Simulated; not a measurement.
# H_S in MgSc2S4 (Fd-3m), charge 0, part 3 of 3

Wanted: the geometry of H_S at charge 0 in MgSc2S4 (Fd-3m), and the states that it brings. We take a cell of 56 host atoms with 1 S taken out and 1 H put in.

Plane-wave PAW DFT, PBEsol; relaxation and single points of a defect supercell.

So far. Step 3 (Single point): Under PBEsol at the first k-point of a 2×2×2 shifted mesh, the highest filled state is spin up, spread over 37 of 56 atoms, and the lowest empty one, 0.07 eV above it, is spin down, spread over 37 of 56 atoms.

## (4) One more run at this charge

Level of this step: plane-wave PAW DFT, PBEsol; relaxation of a defect supercell at fixed charge, one choice changed.

The first relaxation is repeated from undisplaced atoms, with a change in its input.

The input, q0_M1.try0/input.yaml:

```yaml
crystal:
  lattice:
    - [10.58071308, 0.0, 0.0]
    - [0.0, 10.58071308, 0.0]
    - [0.0, 0.0, 10.58071308]
  atoms:
    - { symbol: Mg, position: [0.0, 0.0, 0.0] }
    - { symbol: Mg, position: [0.0, 0.5, 0.5] }
[... 3 atom lines left out ...]
    - { symbol: Mg, position: [0.25, 0.75, 0.75] }
[... 5 atom lines left out ...]
    - { symbol: Sc, position: [0.625, 0.625, 0.625] }
    - { symbol: Sc, position: [0.375, 0.375, 0.625] }
[... 4 atom lines left out ...]
    - { symbol: Sc, position: [0.375, 0.625, 0.375] }
[... 7 atom lines left out ...]
    - { symbol: S, position: [0.38308278, 0.61691722, 0.61691722] }
[... 2 atom lines left out ...]
    - { symbol: S, position: [0.36691722, 0.36691722, 0.86691722] }
[... 10 atom lines left out ...]
    - { symbol: S, position: [0.61691722, 0.61691722, 0.38308278] }
    - { symbol: S, position: [0.38308278, 0.38308278, 0.38308278] }
[... 6 atom lines left out ...]
    - { symbol: S, position: [0.63308278, 0.86691722, 0.63308278] }
[... 1 atom line left out ...]
    - { symbol: S, position: [0.13308278, 0.63308278, 0.36691722] }
[... 1 atom line left out ...]
    - { symbol: S, position: [0.63308278, 0.63308278, 0.86691722] }
[... 2 atom lines left out ...]
    - { symbol: S, position: [0.61691722, 0.38308278, 0.61691722] }
    - { symbol: S, position: [0.61691722, 0.88308278, 0.11691722] }
  supercell: [1, 1, 1]
  defects: [{ substitution: { at: 25, symbol: H } }]
basis:
  ecutwfc: 420
  xc_grid: 2
hamiltonian:
  xc: pbesol
kpoints:
  mp_grid: { grid: [1, 1, 1], shift: [0.25, 0.25, 0.25] }
magnetization:
  spin_polarized: true
  initial_magnetization: 1
  spin_locking: { lock_magnetization: hard }
scf:
  occupations: { method: fermi_dirac, width: 0.01 }
  max_iter: 60
output:
  forces: true
  charged_corrections:
    epsilon: 6.61
    static_epsilon: 15.67
    defect_position: [0.383083, 0.616917, 0.616917]
relax:
  f_tol: 0.02
  max_steps: 40
  escape_saddle: false
```

Started as:

```
$ dft run input.yaml --threads 4 --pin off --max-ram 7536MiB --backend cpu --events-out ev --progress --plain --runs-dir out
```

Numbers of over 12 decimals in the logs are rounded to 6 here.

The log of the run:

```text
[...]
Crystal: 56 atoms, lattice volume = 1184.527 Å³
Basis set: ecut = 420 eV, 23031 PW (Γ), exchange–correlation on 144×144×144 points (8 copies of the dense FFT grid, shifted against one another)
Bands: 278, of which v1, the nominal top of the filled ones, is band 222 counted from 1 (221 counted from 0)
Symmetry: 2 space group operations
k-points: 1
[...]
Starting moments: Σ|m| = 1 μB on 56 of 56 sites
[...]
SCF iter   1: F=—  HF=-76599.100491 eV  |F-HF|=—  |Δ(HF+E_count)|=         —  Δρ=1.96e-2 (↑1.96e-2 ↓1.95e-2)  dr2=4.49e1  dr2_m=1.88e-2  M=1.000 μB ∫|m|=1.008 μB  β_m=0.30  ethr=3.10e-3  ⟨swp⟩=5.0  Hψ=2006  notcnv=0  defer=18
[...]
SCF iter  10: F=-76624.251254 eV  HF=-76624.251255 eV  |F-HF|=6.42e-7  |Δ(HF+E_count)|=   2.22e-6  Δρ=3.50e-6 (↑3.50e-6 ↓2.17e-6)  dr2=9.39e-7  dr2_m=1.13e-8  M=1.000 μB ∫|m|=1.093 μB  ethr=9.63e-10  ⟨swp⟩=2.0  Hψ=1640  notcnv=0
SCF 1 converged in 10 iterations: F = -76624.251254 eV  dr2 = 9.39e-7
[...]
relax step   1: F+E_penalty+E_count = -76624.25125413 eV  Δ(F+E_penalty+E_count) = +0.000e0 eV  max|allowed force component| = 3.595e-1 eV/Å  Δτ_max = 0.0000 Å  (10 SCF iters, dr2 threshold 1.00e-5 eV, accepted)
[...]
relax step   2: F+E_penalty+E_count = -76624.41093624 eV  Δ(F+E_penalty+E_count) = -1.597e-1 eV  max|allowed force component| = 7.729e-2 eV/Å  Δτ_max = 0.1960 Å  (8 SCF iters, dr2 threshold 8.08e-6 eV, accepted)
[...]
relax step   5: F+E_penalty+E_count = -76624.43884154 eV  Δ(F+E_penalty+E_count) = -8.253e-3 eV  max|allowed force component| = 1.225e-1 eV/Å  Δτ_max = 0.1979 Å  (8 SCF iters, dr2 threshold 5.56e-6 eV, accepted)
[...]
relax step   9: F+E_penalty+E_count = -76624.46123316 eV  Δ(F+E_penalty+E_count) = -3.861e-4 eV  max|allowed force component| = 7.912e-3 eV/Å  Δτ_max = 0.0071 Å  (7 SCF iters, accepted)
NSCF: frozen V_eff on 1 k-points
[...]
SCF converged after 7 iterations
[...]
Magnetization: 1.0000 μB (222.0000 up, 221.0000 down)
Absolute magnetization: 1.0913 μB (∫|ρ↑−ρ↓|, with the PAW one-centre terms)
[...]
Per-site moments (μB) at R_I (Å): [(0.00668739, 1.004676), (0.00753182, 0.997869), (0.00737654, 0.998536), [... 53 left out ...]
Free energy (F): -76624.461233 eV
[...]
Internal energy: -76624.460188 eV  (E = F + TS)
E sigma→0 (E₀):  -76624.460711 eV
Entropy (-TS):   -0.001045 eV (-0.019 meV/atom)
Fermi energy:    7.647882 (↑ 7.661212, ↓ 6.646302) eV
[...]
--- Forces (eV/Å), atoms counted from 1 ---
  atom   1  Mg     0.00071244     0.00058273     0.00058273
  atom   2  Mg     0.00071821    -0.00223402    -0.00223402
  [... 3 atoms left out ...]
  atom   6  Mg    -0.00242015     0.00170725     0.00170725
  [... 5 atoms left out ...]
  atom  12  Sc     0.00600227    -0.00046162    -0.00046162
  atom  13  Sc    -0.00791140    -0.00585456    -0.00451407
  [... 4 atoms left out ...]
  atom  18  Sc    -0.00791140    -0.00451407    -0.00585456
  [... 7 atoms left out ...]
  atom  26  H      0.00270245    -0.00225315    -0.00225315
  [... 13 atoms left out ...]
  atom  40  S      0.00353636     0.00202805     0.00207166
  atom  41  S      0.00128224     0.00069393     0.00069393
  [... 3 atoms left out ...]
  atom  45  S      0.00299621     0.00075236     0.00259420
  [... 4 atoms left out ...]
  atom  50  S      0.00299621     0.00259420     0.00075236
  [... 4 atoms left out ...]
  atom  55  S      0.00353636     0.00207166     0.00202805
  [... 1 atom left out ...]
  max |Σ_I F_I| component: 1.73e-5 eV/Å
--- Band table (eV) ---
[...]
--- Relaxed structure (9 steps of the walk, 9 accepted, 0 SCFs on fresh bases) ---
  F+E_penalty+E_count = -76624.46123316 eV   max|allowed force component| = 7.912e-3 eV/Å
  atoms:
    - { symbol: Mg, position: [-3.097931120881917e-5, 0.000134, 0.000134] }
    - { symbol: Mg, position: [0.000188, 0.497954, 0.497954] }
[...]
- { symbol: Mg, position: [0.268104, 0.731627, 0.731627] }
[...]
- { symbol: Sc, position: [0.635071, 0.627394, 0.627394] }
    - { symbol: Sc, position: [0.371978, 0.365007, 0.627410] }
[...]
- { symbol: Sc, position: [0.371978, 0.627410, 0.365007] }
[...]
- { symbol: H, position: [0.381379, 0.617983, 0.617983] }
    [... 13 atoms left out ...]
    - { symbol: S, position: [0.611526, 0.619926, 0.388209] }
    - { symbol: S, position: [0.379659, 0.388142, 0.388142] }
    [... 3 atoms left out ...]
    - { symbol: S, position: [0.134061, 0.367972, 0.632880] }
    [... 4 atoms left out ...]
    - { symbol: S, position: [0.134061, 0.632880, 0.367972] }
    [... 4 atoms left out ...]
    - { symbol: S, position: [0.611526, 0.388209, 0.619926] }
    [... 1 atom left out ...]
```

Wall time 5.1 min (4 threads of Arm Neoverse V2, shared host); peak memory 3.2 GiB.

The change under test: symmetric start. Keys that steer the run, such as step limits, occupations and the start, can differ too, as the input shows.

The steps of the relaxation:

| step | energy less that of the first step (eV) | largest force component (eV/Å) |
| --- | --- | --- |
| 1 | 0.0000 | 0.3595 |
| 2 | -0.1597 | 0.0773 |
| 3 | -0.1700 | 0.0747 |
| 4 | -0.1793 | 0.0771 |
| 5 | -0.1876 | 0.1225 |
| 6 | -0.1984 | 0.0681 |
| 7 | -0.2028 | 0.0958 |
| 8 | -0.2096 | 0.0260 |
| 9 | -0.2100 | 0.0079 |

The run keeps the 2 symmetry operations that it works with, so distortions that break them were not tested.

The atoms that moved most (Å):

| atom | dx | dy | dz | length |
| --- | --- | --- | --- | --- |
| Mg6 | 0.192 | -0.194 | -0.194 | 0.335 |
| Sc13 | -0.032 | -0.106 | 0.026 | 0.113 |
| Sc18 | -0.032 | 0.026 | -0.106 | 0.113 |
| Sc12 | 0.107 | 0.025 | 0.025 | 0.112 |
| S55 | -0.057 | 0.054 | 0.032 | 0.085 |
| S40 | -0.057 | 0.032 | 0.054 | 0.085 |
| S41 | -0.036 | 0.054 | 0.054 | 0.084 |
| S42 | -0.024 | -0.051 | -0.051 | 0.076 |

With the change (symmetric start) the relaxation ends 0.000 eV below the first, level with it.

From the caveats of place-levels on the PBEsol run of this state at a 2×2×2 shifted mesh, each cut to its opening words:

- charge 0 (1 μB): a band-filling correction moves a carrier to the host's band edge, which changes its energy by -0.263 eV
- charge 0 (1 μB): its displacements don't fall off away from the defect: farther atoms stand 0.01 Å off the host's places

The relaxation ends 3.7 meV an atom lower, with a largest force component of 0.0079 eV/Å.

## (5) Outcome

- charge: 0
- total moment: 1.00 μB, locked in the input
- energy gained in the first finished relaxation of this state as set up: 0.73 eV, from the randomly displaced start
- largest displacement from the ideal sites: 0.34 Å
- neighbours of H26: Mg 2.07, Sc 2.68, Sc 2.69, Sc 2.69, S 3.44, S 3.44, S 3.44 Å
- move of H26 off its site: 0.03 Å
- highest filled state at the first k-point: spin up, spread over 37 of 56 atoms
- lowest empty state at the first k-point: 0.07 eV above it, spin down, spread over 37 of 56 atoms

What this shows: At charge 0 the cell relaxes by 0.73 eV from its start (a figure that depends in part on that start) in its first finished relaxation; after the last one (PBEsol) atoms stand up to 0.34 Å from the ideal sites; at the first k-point the highest filled state is spread over 37 of 56 atoms and the lowest empty one lies 0.07 eV above it. place-levels (PBEsol) holds charge 0 at 1 μB, and puts (+1/0) at 1.47 eV (with band filling) (no change of the lowest state) and (0/−1) at 1.46 eV (with band filling) (no change of the lowest state) above the valence top, with a gap of 1.46 eV. The energy fell by 0.732 eV from the randomly displaced start; against the sites as typed, Mg6 ends farthest off, by 0.34 Å, once the mean shift is taken out. Under PBEsol at a 2×2×2 shifted mesh, the place-levels run that reads this state adds a band-filling term of -0.26 eV, which it does where it finds carriers beyond a band edge of the host. Under PBEsol the spin or a carrier reads as spread out; as far as it is, those hyperfine couplings shrink as the cell grows and aren't those of a centre alone. With the change (symmetric start) the relaxation ends 0.000 eV below the first, level with it. What this leaves open: PBEsol makes the gap too small and tends to spread out bound carriers.

[Logs are printed without paths, hosts, clocks, repeated set-up lines and the standing remarks that a program may print on its own settings, such as how far it seeks lower states.]

[Hosts, paths, dates, database ids (printed as entryN), source tags and the programs' standing remarks are cut or masked in the printed files.]

[A defect's name tells the site on which it was built; relaxed atoms can leave that site.]

[For some hosts the program warned that the k-mesh of the response run may be too coarse for force constants and the static dielectric constant; such warnings are not shown here.]
